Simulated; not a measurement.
# Bands by layer and vacuum level of monolayer TiClO, part 2 of 4

Wanted: the bands by layer, the work function or ionisation potential, and valence spectra of monolayer TiClO.

DFT, PBEsol, plane-wave PAW, default files, scalar-relativistic.

So far. Step 2 (The crystal that the slab is cut from): Forces of up to 1.76 eV/Å remain, so this geometry is not at rest at this level. At -1.9 GPa the cell is away from the equilibrium volume of this level: left free, it would shrink.

**3. Relaxation**

System of this step: TiClO. The cell holds 6 atoms: 2 Cl, 2 Ti and 2 O. Cell: a = 3.380 Å, b = 3.790 Å, c = 20.139 Å, α = 90.0°, β = 90.0°, γ = 90.0°. It derives from TiClO. How the cell was made: sheets cut from a layered crystal; 1 sheet. Regions: L1, 1 atom (1 Cl); L2, 1 atom (1 Ti); L3, 1 atom (1 O); in, 2 atoms (1 O and 1 Ti); rest, 1 atom (1 Cl). Vacuum lies along c.

The cut or typed positions aren't at rest, and spectra shift with geometry, so the relaxation comes first. A dispersion term is on.

input.yaml

```yaml
crystal:
  lattice:
    - [3.38, 0.0, 0.0]
    - [0.0, 3.79, 0.0]
    - [0.0, 0.0, 20.1392]
  atoms:
    - { symbol: Cl, position: [0.5, 0.5, 0.62759196] }
    - { symbol: Ti, position: [0.0, 0.5, 0.548644435], spin: -0.6 }
    - { symbol: O, position: [0.0, 0.0, 0.525917117] }
    - { symbol: O, position: [0.5, 0.5, 0.474082883] }
    - { symbol: Ti, position: [0.5, 0.0, 0.451355565], spin: 0.6 }
    - { symbol: Cl, position: [0.0, 0.0, 0.37240804] }
magnetization:
  spin_polarized: true
kpoints:
  mp_grid: { grid: [6, 6, 1] }
scf:
  occupations: { method: fermi_dirac, width: 0.02 }
  n_extra_bands: 8
hamiltonian:
  xc: pbesol
  pseudopotentials: { kind: paw }
  dispersion: d3bj
output:
  forces: true
  write_potential: true
  volumetric_format: []
relax:
  f_tol: 0.03
  max_steps: 45
  cell: { fix: [c, alpha, beta] }
```

The run is started by

```sh
dft run input.yaml --threads 4 --pin off --max-ram 8192MiB --backend cpu --events-out ev --progress --plain --runs-dir out
```

Numbers of over 12 decimals in the logs are rounded to 6 here.

Log:

```text
[...]
Crystal: 6 atoms, lattice volume = 257.987 Å³
Basis set: ecut = 420 eV, 5069 PW (Γ), exchange–correlation on 48×54×270 points (8 copies of the dense FFT grid, shifted against one another)
Bands: 33, of which v1, the nominal top of the filled ones, is band 25 counted from 1 (24 counted from 0)
Symmetry: 4 space group operations
[...]
k-points: 16 of 36
[...]
Starting moments: Σ|m| = 1.2 μB on 2 of 6 sites
Starting magnetic order: antiferromagnet; an inversion exchanges its spin sublattices: spin-degenerate at every k-point
[...]
SCF iter   1: F=—  HF=-8205.433445 eV  |F-HF|=—  |Δ(HF+E_count)|=         —  Δρ=3.63e-2 (↑3.63e-2 ↓3.63e-2)  dr2=1.61e1  dr2_m=3.97e-2  M=-0.000 μB ∫|m|=1.190 μB  β_m=0.30  ethr=3.10e-3  ⟨swp⟩=8.2  Hψ=5048  notcnv=0
[...]
spin=Collinear: LDOS preconditioning applied to the charge; magnetization (m = ρ↑ − ρ↓) channel mixes plain (no charge-response kernel on spin).
SCF iter   2: F=—  HF=-8202.881923 eV  |F-HF|=—  |Δ(HF+E_count)|=    2.55e0  Δρ=2.38e-2 (↑2.38e-2 ↓2.38e-2)  dr2=7.64e0  dr2_m=2.55e-2  M=-0.002 μB ∫|m|=1.231 μB  β_m=0.55  ethr=3.10e-3  ⟨swp⟩=2.0  Hψ=2029  notcnv=0  defer=68
[...]
SCF iter  16: F=-8200.692597 eV  HF=-8200.692597 eV  |F-HF|=1.02e-9  |Δ(HF+E_count)|=   1.97e-8  Δρ=4.19e-7 (↑4.19e-7 ↓3.87e-7)  dr2=1.65e-9  dr2_m=1.65e-10  M=-0.000 μB ∫|m|=1.927 μB  ethr=1.93e-11  ⟨swp⟩=6.4  Hψ=6217  notcnv=0
SCF 1 converged in 16 iterations: F = -8200.692597 eV  dr2 = 1.65e-9
[...]
relax step   1: F+E_penalty+E_count = -8200.69259707 eV  Δ(F+E_penalty+E_count) = +0.000e0 eV  max|allowed force component| = 1.776e0 eV/Å  Δτ_max = 0.0000 Å  P = -0.666 GPa  Ω = 257.987 Å³  fix = [c, alpha, beta]  reactions: c +0.550 GPa  (16 SCF iters, dr2 threshold 1.00e-7 eV, accepted)
Crystal: 6 atoms, lattice volume = 248.980 Å³
Basis set: ecut = 420 eV, 4913 PW (Γ), exchange–correlation on 48×54×270 points (8 copies of the dense FFT grid, shifted against one another)
[...]
Starting moments: Σ|m| = 1.2 μB on 2 of 6 sites; this step starts from the density that it was given
[...]
iter 1 solved again at ethr=1.58e-4 eV; its pass at ethr=3.10e-3 eV (dr2=7.91e-2 eV) is discarded
SCF iter   1: F=—  HF=-8201.012693 eV  |F-HF|=—  |Δ(HF+E_count)|=         —  Δρ=5.94e-3 (↑5.94e-3 ↓5.94e-3)  dr2=7.95e-2  dr2_m=6.47e-2  M=0.000 μB ∫|m|=1.488 μB  β_m=0.30  ethr=1.58e-4  ⟨swp⟩=2.6  Hψ=6568  notcnv=0
[...]
spin=Collinear: Resta preconditioning applied to the charge; magnetization (m = ρ↑ − ρ↓) channel mixes plain (no charge-response kernel on spin).
SCF iter   2: F=—  HF=-8200.992909 eV  |F-HF|=—  |Δ(HF+E_count)|=   1.98e-2  Δρ=3.99e-3 (↑3.99e-3 ↓3.99e-3)  dr2=1.41e-2  dr2_m=3.23e-2  M=0.000 μB ∫|m|=1.479 μB  β_m=0.51  ethr=1.58e-4  ⟨swp⟩=2.6  Hψ=1712  notcnv=0
[...]
SCF iter  11: F=-8200.989613 eV  HF=-8200.989613 eV  |F-HF|=5.31e-9  |Δ(HF+E_count)|=   1.81e-8  Δρ=1.03e-6 (↑4.36e-7 ↓1.03e-6)  dr2=7.82e-9  dr2_m=5.44e-10  M=-0.000 μB ∫|m|=1.399 μB  ethr=3.97e-10  ⟨swp⟩=7.7  Hψ=6621  notcnv=0
SCF 2 converged in 11 iterations: F = -8200.989613 eV  dr2 = 7.82e-9
[...]
relax step   2: F+E_penalty+E_count = -8200.98961254 eV  Δ(F+E_penalty+E_count) = -2.970e-1 eV  max|allowed force component| = 7.136e-1 eV/Å  Δτ_max = 0.0849 Å  P = -0.683 GPa  Ω = 248.980 Å³  energy of the carried Pulay correction = +5.764e-3 eV  fix = [c, alpha, beta]  reactions: c -0.288 GPa  (11 SCF iters, dr2 threshold 6.00e-7 eV, accepted)
Crystal: 6 atoms, lattice volume = 239.039 Å³
Basis set: ecut = 420 eV, 4673 PW (Γ), exchange–correlation on 48×54×270 points (8 copies of the dense FFT grid, shifted against one another)
[...]
SCF iter  13: F=-8201.108209 eV  HF=-8201.108209 eV  |F-HF|=5.57e-9  |Δ(HF+E_count)|=   6.13e-9  Δρ=7.70e-7 (↑7.70e-7 ↓6.11e-7)  dr2=8.57e-9  dr2_m=3.07e-10  M=-0.000 μB ∫|m|=1.010 μB  ethr=2.28e-11  ⟨swp⟩=7.0  Hψ=6943  notcnv=0
SCF 3 converged in 13 iterations: F = -8201.108209 eV  dr2 = 8.57e-9
relax step   3: F+E_penalty+E_count = -8201.10820940 eV  Δ(F+E_penalty+E_count) = -1.186e-1 eV  max|allowed force component| = 4.603e-1 eV/Å  Δτ_max = 0.0585 Å  P = +0.172 GPa  Ω = 239.039 Å³  energy of the carried Pulay correction = +1.237e-2 eV  fix = [c, alpha, beta]  reactions: c -0.815 GPa  (13 SCF iters, dr2 threshold 6.00e-7 eV, accepted)
[... from here on, the SCF cycles and remarks between the steps are left out ...]
relax step   4: F+E_penalty+E_count = -8201.16287952 eV  Δ(F+E_penalty+E_count) = -5.467e-2 eV  max|allowed force component| = 4.116e-1 eV/Å  Δτ_max = 0.0434 Å  P = -0.023 GPa  Ω = 241.959 Å³  energy of the carried Pulay correction = +1.040e-2 eV  fix = [c, alpha, beta]  reactions: c -0.575 GPa  (9 SCF iters, dr2 threshold 6.00e-7 eV, accepted)
relax step   5: F+E_penalty+E_count = -8201.25537771 eV  Δ(F+E_penalty+E_count) = -9.250e-2 eV  max|allowed force component| = 9.398e-1 eV/Å  Δτ_max = 0.1978 Å  P = -0.481 GPa  Ω = 250.279 Å³  energy of the carried Pulay correction = +4.920e-3 eV  fix = [c, alpha, beta]  reactions: c -0.202 GPa  (11 SCF iters, dr2 threshold 6.00e-7 eV, accepted)
relax step   6: F+E_penalty+E_count = -8201.31415426 eV  Δ(F+E_penalty+E_count) = -5.878e-2 eV  max|allowed force component| = 8.319e-1 eV/Å  Δτ_max = 0.0945 Å  P = +0.155 GPa  Ω = 247.981 Å³  energy of the carried Pulay correction = +6.417e-3 eV  fix = [c, alpha, beta]  reactions: c -0.117 GPa  (11 SCF iters, dr2 threshold 6.00e-7 eV, accepted)
relax step   7: F+E_penalty+E_count = -8201.37777988 eV  Δ(F+E_penalty+E_count) = -6.363e-2 eV  max|allowed force component| = 1.177e-1 eV/Å  Δτ_max = 0.0825 Å  P = +0.361 GPa  Ω = 252.578 Å³  energy of the carried Pulay correction = +3.437e-3 eV  fix = [c, alpha, beta]  reactions: c -0.030 GPa  (11 SCF iters, dr2 threshold 6.00e-7 eV, accepted)
relax step   8: F+E_penalty+E_count = -8201.38499128 eV  Δ(F+E_penalty+E_count) = -7.211e-3 eV  max|allowed force component| = 1.185e-1 eV/Å  Δτ_max = 0.0202 Å  P = -0.005 GPa  Ω = 255.003 Å³  energy of the carried Pulay correction = +1.888e-3 eV  fix = [c, alpha, beta]  reactions: c +0.035 GPa  (9 SCF iters, dr2 threshold 6.00e-7 eV, accepted)
relax step   9: F+E_penalty+E_count = -8201.38622749 eV  Δ(F+E_penalty+E_count) = -1.236e-3 eV  max|allowed force component| = 2.043e-2 eV/Å  Δτ_max = 0.0078 Å  P = +0.007 GPa  Ω = 254.470 Å³  energy of the carried Pulay correction = +2.227e-3 eV  fix = [c, alpha, beta]  reactions: c +0.002 GPa  (7 SCF iters, dr2 threshold 6.00e-7 eV, accepted)
relax step  10: F+E_penalty+E_count = -8201.38859563 eV  Δ(F+E_penalty+E_count) = -2.368e-3 eV  max|allowed force component| = 2.089e-2 eV/Å  Δτ_max = 0.0000 Å  P = +0.019 GPa  Ω = 254.470 Å³  fix = [c, alpha, beta]  reactions: c +0.008 GPa  stress off target by 9.62e-2 GPa on what of the cell is left free  SCF on the basis re-selected at this cell (its energy is not comparable with the rows above)  (8 SCF iters)
relax step  11: F+E_penalty+E_count = -8201.38882067 eV  Δ(F+E_penalty+E_count) = -2.250e-4 eV  max|allowed force component| = 7.374e-3 eV/Å  Δτ_max = 0.0027 Å  P = +0.011 GPa  Ω = 254.340 Å³  energy of the carried Pulay correction = +8.617e-5 eV  fix = [c, alpha, beta]  reactions: c -0.013 GPa  (7 SCF iters, dr2 threshold 2.31e-8 eV, accepted)
[...]
SCF iter   1: F=—  HF=-8201.388535 eV  |F-HF|=—  |Δ(HF+E_count)|=         —  Δρ=3.47e-6 (↑3.46e-6 ↓3.47e-6)  dr2=1.39e-8  dr2_m=2.66e-10  M=0.000 μB ∫|m|=0.000 μB  β_m=0.65  ethr=4.64e-7  ⟨swp⟩=4.1  Hψ=8591  notcnv=0
eigensolver tolerance schedule: the retry pair's looser diagonalisation over-reported the residual by 16723.27 of it (diagonalisation noise at an unbounded share of the residual, at the tolerance the schedule requests for it); recorded, not acted on — ethr = c·dr2/N_el stays at c = 1.0e-1
[...]
SCF iter   2: F=—  HF=-8201.388681 eV  |F-HF|=—  |Δ(HF+E_count)|=   1.46e-4  Δρ=1.44e-6 (↑1.44e-6 ↓1.43e-6)  dr2=7.63e-9  dr2_m=6.99e-11  M=0.000 μB ∫|m|=0.000 μB  β_m=0.46  ethr=2.77e-11  ⟨swp⟩=4.4  Hψ=3179  notcnv=0
[...]
SCF iter   5: F=-8201.388687 eV  HF=-8201.388687 eV  |F-HF|=5.91e-8  |Δ(HF+E_count)|=   5.90e-7  Δρ=8.87e-8 (↑8.86e-8 ↓8.87e-8)  dr2=3.50e-11  dr2_m=4.69e-12  M=0.000 μB ∫|m|=0.000 μB  ethr=1.00e-12  ⟨swp⟩=7.1  Hψ=6145  notcnv=0
[...]
SCF 12 converged in 5 iterations: F = -8201.388687 eV  dr2 = 3.50e-11
relax step  12: F+E_penalty+E_count = -8201.38868658 eV  Δ(F+E_penalty+E_count) = +1.341e-4 eV  max|allowed force component| = 7.370e-3 eV/Å  Δτ_max = 0.0000 Å  P = +0.011 GPa  Ω = 254.340 Å³  fix = [c, alpha, beta]  reactions: c -0.013 GPa  stress off target by 3.04e-2 GPa on what of the cell is left free  SCF on the basis re-selected at this cell (its energy is not comparable with the rows above)  (5 SCF iters)
basis re-selected at this cell: Δ(F+E_penalty+E_count) = +1.341e-4 eV, ΔP = -0.001 GPa vs the last step (what re-selecting the basis moved, of the pressure what is left beyond the Pulay correction that the steps carried, after the strain that the cell walked since its last selection, with what the two solves' SCF thresholds leave and, on support functions, any second-order correction that the steps lacked; it is no m [...]
WARN: The output density's exchange-correlation potential varies sharply where the density is thin. Do not read a vacuum level from v_tot or v_xc, or from such a field of the output density. On a cell that repeats whose density bears no net charge and no dipole along the vacuum's axis use v_es (v_loc + v_h of the components); under efield.dipole_correction with no amplitude use v_es + v_field, which holds any externa [...]
SCF converged after 5 iterations
Magnetization: 0.0000 μB (25.0000 up, 25.0000 down)
Absolute magnetization: 0.0000 μB (∫|ρ↑−ρ↓|, with the PAW one-centre terms)
[...]
Per-site moments (μB) at R_I (Å): [(1.723451541639371e-7, 0.986186), (-5.053155165418574e-6, 0.816411), (4.609281843255257e-7, 0.816411), (-4.5778257637981644e-7, 0.816411), (5.108073674804121e-6, 0.816411), (-1.6972566586275808e-7, 0.986186)]
Free energy (F): -8201.388687 eV
[...]
Internal energy: -8201.385285 eV  (E = F + TS)
E sigma→0 (E₀):  -8201.386986 eV
Entropy (-TS):   -0.003401 eV (-0.567 meV/atom)
Fermi energy:    -0.079546 eV
[...]
--- Forces (eV/Å), atoms counted from 1 ---
  atom   1  Cl    -0.00000000     0.00000000    -0.00259814
  atom   2  Ti     0.00000000    -0.00000000     0.00737017
  atom   3  O      0.00000000    -0.00000000    -0.00644368
  atom   4  O      0.00000000    -0.00000000     0.00644403
  atom   5  Ti     0.00000000    -0.00000000    -0.00736696
  atom   6  Cl     0.00000000    -0.00000000     0.00259566
  max |Σ_I F_I| component: 1.08e-6 eV/Å
--- Stress (GPa, compression-positive) ---
        0.015554       0.000000      -0.000000
        0.000000       0.030392       0.000000
       -0.000000       0.000000      -0.013428
  P = ⅓ Tr σ = 0.0108 GPa (0.108 kbar)
--- Band table (eV; the first three rows and the last of 32) ---
  k-point 0 ↑: bands = [... 21 lower, -3.4936, -3.3558, -2.9111, -0.7847, -0.5346, 0.4719, 0.6209, 0.9905, ... 4 higher]
  k-point 1 ↑: bands = [... 21 lower, -3.4540, -3.3311, -2.9933, -0.5092, -0.3366, 0.5654, 0.6221, 1.1524, ... 4 higher]
  k-point 2 ↑: bands = [... 21 lower, -3.4979, -3.2683, -3.1048, -0.3615, 0.3118, 0.5719, 1.1978, 1.5417, ... 4 higher]
  k-point 15 ↓: bands = [... 21 lower, -4.6776, -3.5367, -3.5367, 1.0387, 1.0387, 1.1585, 1.1585, 1.4211, ... 4 higher]
--- Relaxed structure (10 steps of the walk, 10 accepted, 2 SCFs on fresh bases) ---
  F+E_penalty+E_count = -8201.38868658 eV   max|allowed force component| = 7.370e-3 eV/Å   (the final SCF, on the basis selected at the relaxed cell)
  cell:  # Å, volume = 254.3403 Å³
    - [3.192440, 0, 0]
    - [0, 3.955944, 0]
    - [0, 0, 20.1392]
  atoms:
    - { symbol: Cl, position: [0.500000, 0.5, 0.621959] }
    - { symbol: Ti, position: [0, 0.5, 0.533582] }
    - { symbol: O, position: [0, 1.2495843601784617e-18, 0.530153] }
    - { symbol: O, position: [0.500000, 0.5, 0.469847] }
    - { symbol: Ti, position: [0.500000, 4.442937574895994e-18, 0.466418] }
    - { symbol: Cl, position: [0, 1.6617092304647492e-18, 0.378041] }
```

The job ended after 88 s (4 threads of Arm Neoverse V2, shared host; peak memory 0.69 GiB; 5.7 min of CPU time).

Relaxation path:

```csv
step,energy less that of the first step (eV),largest force component (eV/Å),pressure (GPa),volume (Å³)
1,0.0000,1.7762,-0.67,257.99
2,-0.2970,0.7136,-0.68,248.98
3,-0.4156,0.4603,0.17,239.04
4,-0.4703,0.4116,-0.02,241.96
5,-0.5628,0.9398,-0.48,250.28
6,-0.6216,0.8319,0.16,247.98
7,-0.6852,0.1177,0.36,252.58
8,-0.6924,0.1185,-0.01,255.00
9,-0.6936,0.0204,0.01,254.47
10*,-0.6960,0.0209,0.02,254.47
11,-0.6962,0.0074,0.01,254.34
12*,-0.6961,0.0074,0.01,254.34
```

Relaxation steps marked * repeat the geometry before them on a plane-wave basis chosen anew for their cell, so energy and pressure can jump there.

Forces are held to the 4 operations that the run works with; a distortion that breaks them can't arise in this run.

```csv
cell as run,before,after,change
a (Å),3.380,3.192,-5.5 %
b (Å),3.790,3.956,+4.4 %
```

The atoms that moved most (Å, along periodic axes as changes of fractional coordinates times the final cell, across vacuum about the mean position):

```csv
atom,dx,dy,dz,length
Ti2,0.000,0.000,-0.303,0.303
Ti5,0.000,0.000,0.303,0.303
Cl6,0.000,0.000,0.113,0.113
Cl1,0.000,0.000,-0.113,0.113
O4,0.000,0.000,-0.085,0.085
O3,0.000,0.000,0.085,0.085
```

The relaxed structure:

```xyz
6
Lattice="3.1924 0.0000 0.0000 0.0000 3.9559 0.0000 0.0000 0.0000 20.1392" Properties=species:S:1:pos:R:3
Cl    1.5962    1.9780   12.5257
Ti    0.0000    1.9780   10.7459
O     0.0000    0.0000   10.6769
O     1.5962    1.9780    9.4623
Ti    1.5962    0.0000    9.3933
Cl    0.0000    0.0000    7.6135
```

Numbers from this step:

```
free energy               : -8201.3887 eV
energy at zero smearing   : -8201.3870 eV
smearing term TS          : 0.003401 eV
Fermi energy              : -0.07955 eV
symmetry operations       : 4
pressure                  : 0.01084 GPa
work function, upper face : 5.123 eV
work function, lower face : 5.123 eV
```

The relaxation ends with a largest force component of 0.0074 eV/Å. The starting moments have collapsed: the run ends non-magnetic.

**4. Layer-resolved bands, DOS and potential**

The main run: bands along the zone's path, the projected DOS and the planar potential.

input.yaml

```yaml
crystal:
  lattice:
    - [3.1924400091, 0.0, 0.0]
    - [0.0, 3.9559444433, 0.0]
    - [0.0, 0.0, 20.1392]
  atoms:
    - { symbol: Cl, position: [0.5, 0.5, 0.6219585536] }
    - { symbol: Ti, position: [0.0, 0.5, 0.5335822784], spin: -0.6 }
    - { symbol: O, position: [0.0, 0.0, 0.5301533744] }
    - { symbol: O, position: [0.5, 0.5, 0.4698466228] }
    - { symbol: Ti, position: [0.5, 0.0, 0.4664177151], spin: 0.6 }
    - { symbol: Cl, position: [0.0, 0.0, 0.3780414556] }
magnetization:
  spin_polarized: true
kpoints:
  mp_grid: { grid: [8, 8, 1] }
scf:
  occupations: { method: fermi_dirac, width: 0.02 }
  n_extra_bands: 8
hamiltonian:
  xc: pbesol
  pseudopotentials: { kind: paw }
output:
  forces: true
  write_potential: true
  volumetric_format: []
  efg: { contact_densities: true }
  dos:
    projected: true
    de: 0.05
    e_range: [-30, 12]
    method: { smearing: { sigma: 0.12, scheme: gaussian } }
  eigenstates:
    kpoints:
      - [0.5, 0.0, 0.0]
      - [0.46428571, 0.0, 0.0]
      - [0.42857143, 0.0, 0.0]
      - [0.39285714, 0.0, 0.0]
      - [0.35714286, 0.0, 0.0]
      - [0.32142857, 0.0, 0.0]
      # [... 40 more points ...]
      - [0.5, 0.1, 0.0]
      - [0.5, 0.05, 0.0]
    e_range: [-8.0, 6.0]
    unfold:
      supercell_matrix: [[1, 0, 0], [0, 1, 0], [0, 0, 1]]
      layers: { axis: 3, edges: [0.17379, 0.436204, 0.563796, 0.564293, 0.82621] }
```

Log:

```text
[...]
Crystal: 6 atoms, lattice volume = 254.340 Å³
Basis set: ecut = 420 eV, 5045 PW (Γ), exchange–correlation on 48×54×270 points (8 copies of the dense FFT grid, shifted against one another)
Bands: 33, of which v1, the nominal top of the filled ones, is band 25 counted from 1 (24 counted from 0)
Symmetry: 4 space group operations
[...]
k-points: 25 of 64
[...]
Starting moments: Σ|m| = 1.2 μB on 2 of 6 sites
[...]
SCF iter   1: F=—  HF=-8205.084862 eV  |F-HF|=—  |Δ(HF+E_count)|=         —  Δρ=3.73e-2 (↑3.73e-2 ↓3.73e-2)  dr2=1.48e1  dr2_m=2.90e-1  M=0.000 μB ∫|m|=0.120 μB  β_m=0.30  ethr=3.10e-3  ⟨swp⟩=8.7  Hψ=8005  notcnv=0
[...]
SCF iter  12: F=-8200.312737 eV  HF=-8200.312737 eV  |F-HF|=2.67e-10  |Δ(HF+E_count)|=   2.73e-9  Δρ=8.23e-8 (↑8.23e-8 ↓7.10e-8)  dr2=4.51e-11  dr2_m=3.18e-12  M=-0.000 μB ∫|m|=0.000 μB  ethr=1.32e-12  ⟨swp⟩=14.3  Hψ=11875  notcnv=0
SCF 1 converged in 12 iterations: F = -8200.312737 eV  dr2 = 4.51e-11
[...]
Starting moments: Σ|m| = 4 μB on 2 of 6 sites
SCF iter   1: F=—  HF=-8203.046393 eV  |F-HF|=—  |Δ(HF+E_count)|=         —  Δρ=5.06e-2 (↑5.06e-2 ↓5.06e-2)  dr2=1.43e1  dr2_m=3.14e0  M=-0.000 μB ∫|m|=1.244 μB  β_m=0.30  ethr=3.10e-3  ⟨swp⟩=8.7  Hψ=8013  notcnv=0
[...]
SCF iter   6: F=—  HF=-8200.209305 eV  |F-HF|=—  |Δ(HF+E_count)|=   4.04e-2  Δρ=9.20e-3 (↑9.19e-3 ↓9.20e-3)  dr2=1.53e-3  dr2_m=1.97e-1  M=0.001 μB ∫|m|=0.786 μB  β_m=0.30  ethr=7.01e-5  ⟨swp⟩=2.8  Hψ=2987  notcnv=0  defer=102
[...]
spin-set hold released at iteration 6 (site moments contracting): the magnetisation degrees of freedom join the quasi-Newton model from the next iteration; the mixer history was flushed
SCF iter   7: F=—  HF=-8200.239734 eV  |F-HF|=—  |Δ(HF+E_count)|=   3.04e-2  Δρ=7.41e-3 (↑7.41e-3 ↓7.41e-3)  dr2=8.45e-4  dr2_m=1.28e-1  M=0.001 μB ∫|m|=0.695 μB  β_m=0.53  ethr=3.05e-6  ⟨swp⟩=3.0  Hψ=3371  notcnv=0  defer=102
[...]
SCF iter  20: F=-8200.312737 eV  HF=-8200.312737 eV  |F-HF|=1.82e-11  |Δ(HF+E_count)|=  5.51e-10  Δρ=8.39e-8 (↑8.39e-8 ↓8.33e-8)  dr2=2.48e-11  dr2_m=1.19e-11  M=0.000 μB ∫|m|=0.000 μB  ethr=1.00e-12  ⟨swp⟩=1.0  Hψ=4688  notcnv=0
SCF 2 converged in 20 iterations: F = -8200.312737 eV  dr2 = 2.48e-11
[...]
NSCF: frozen V_eff on 48 k-points
SCF converged after 12 iterations
Magnetization: -0.0001 μB (25.0000 up, 25.0000 down)
Absolute magnetization: 0.0001 μB (∫|ρ↑−ρ↓|, with the PAW one-centre terms)
[...]
Per-site moments (μB) at R_I (Å): [(-1.0859913590768904e-6, 0.986186), (-2.420370406744239e-5, 0.816411), (-1.987484499682242e-6, 0.816411), (-2.1091146756279977e-6, 0.816411), (-2.3583207027118696e-5, 0.816411), (-1.1093452482754828e-6, 0.986186)]
Free energy (F): -8200.312737 eV
[...]
Internal energy: -8200.306133 eV  (E = F + TS)
E sigma→0 (E₀):  -8200.309435 eV
Entropy (-TS):   -0.006604 eV (-1.101 meV/atom)
Fermi energy:    -0.178139 eV
[...]
--- Forces (eV/Å), atoms counted from 1 ---
  atom   1  Cl     0.00000000     0.00000000     0.06511956
  atom   2  Ti     0.00000000     0.00000000     0.09837730
  atom   3  O      0.00000000     0.00000000     0.11772761
  atom   4  O      0.00000000    -0.00000000    -0.11772786
  atom   5  Ti     0.00000000    -0.00000000    -0.09836912
  atom   6  Cl     0.00000000    -0.00000000    -0.06512877
  max |Σ_I F_I| component: 1.28e-6 eV/Å
--- PAW observables at the nuclei: V_zz in 10²¹ V/m², potentials from the cell's mean, atoms counted from 1 ---
  atom   1  Cl V_zz =    -9.363250   η = 0.0814   by run symmetry: allowed
            electrostatic potential = -1767.829171 V   contact ρ = 24018.345110 e/Å³   contact ρ_s (e/Å³): all electrons -0.000003, valence -0.000004
  atom   2  Ti V_zz =    -5.203483   η = 0.4003   by run symmetry: allowed
[...]
atom   3  O  V_zz =    +0.795225   η = 0.1060   by run symmetry: allowed
[...]
atom   4  O  V_zz =    +0.795225   η = 0.1060   by run symmetry: allowed
[...]
atom   5  Ti V_zz =    -5.203479   η = 0.4003   by run symmetry: allowed
[...]
atom   6  Cl V_zz =    -9.363238   η = 0.0814   by run symmetry: allowed
[...]
--- Band table (eV; the first three rows and the last of 50) ---
  k-point 0 ↑: bands = [... 21 lower, -3.4948, -3.3562, -2.9113, -0.8136, -0.5479, 0.4548, 0.6054, 0.9723, ... 4 higher]
  k-point 1 ↑: bands = [... 21 lower, -3.4991, -3.3421, -2.9636, -0.5478, -0.5348, 0.5261, 0.5812, 1.0631, ... 4 higher]
  k-point 2 ↑: bands = [... 21 lower, -3.4375, -3.3036, -3.0539, -0.4738, 0.0764, 0.4446, 0.8562, 1.3219, ... 4 higher]
  k-point 24 ↓: bands = [... 21 lower, -4.6796, -3.5353, -3.5353, 1.0180, 1.0181, 1.1406, 1.1406, 1.3952, ... 4 higher]
```

Wall time 73 s (4 threads); peak memory 0.87 GiB; 4.8 min of CPU time.

This step gave:

* free energy: -8200.3127 eV
* energy at zero smearing: -8200.3094 eV
* smearing term TS: 0.006604 eV
* Fermi energy: -0.1781 eV
* zero of energy: Fermi level
* share of occupied states in no projected shell: 0.0057 of the occupied states in the window
* DOS at the Fermi level: 4.080 states/eV/cell
* work function, upper face: 5.225 eV
* work function, lower face: 5.225 eV

(Continued in part 3 of 4.)

[Logs are printed without paths, hosts, clocks, repeated set-up lines and the standing remarks that a program may print on its own settings, such as how far it seeks lower states.]

[Hosts, paths, dates, database ids (printed as entryN), source tags and the programs' standing remarks are cut or masked in the printed files.]

[Maps of the electrostatic potential energy from the program leave out the sawtooth potential of an applied field or a dipole correction, so their vacuum need not be flat; work functions include it.]
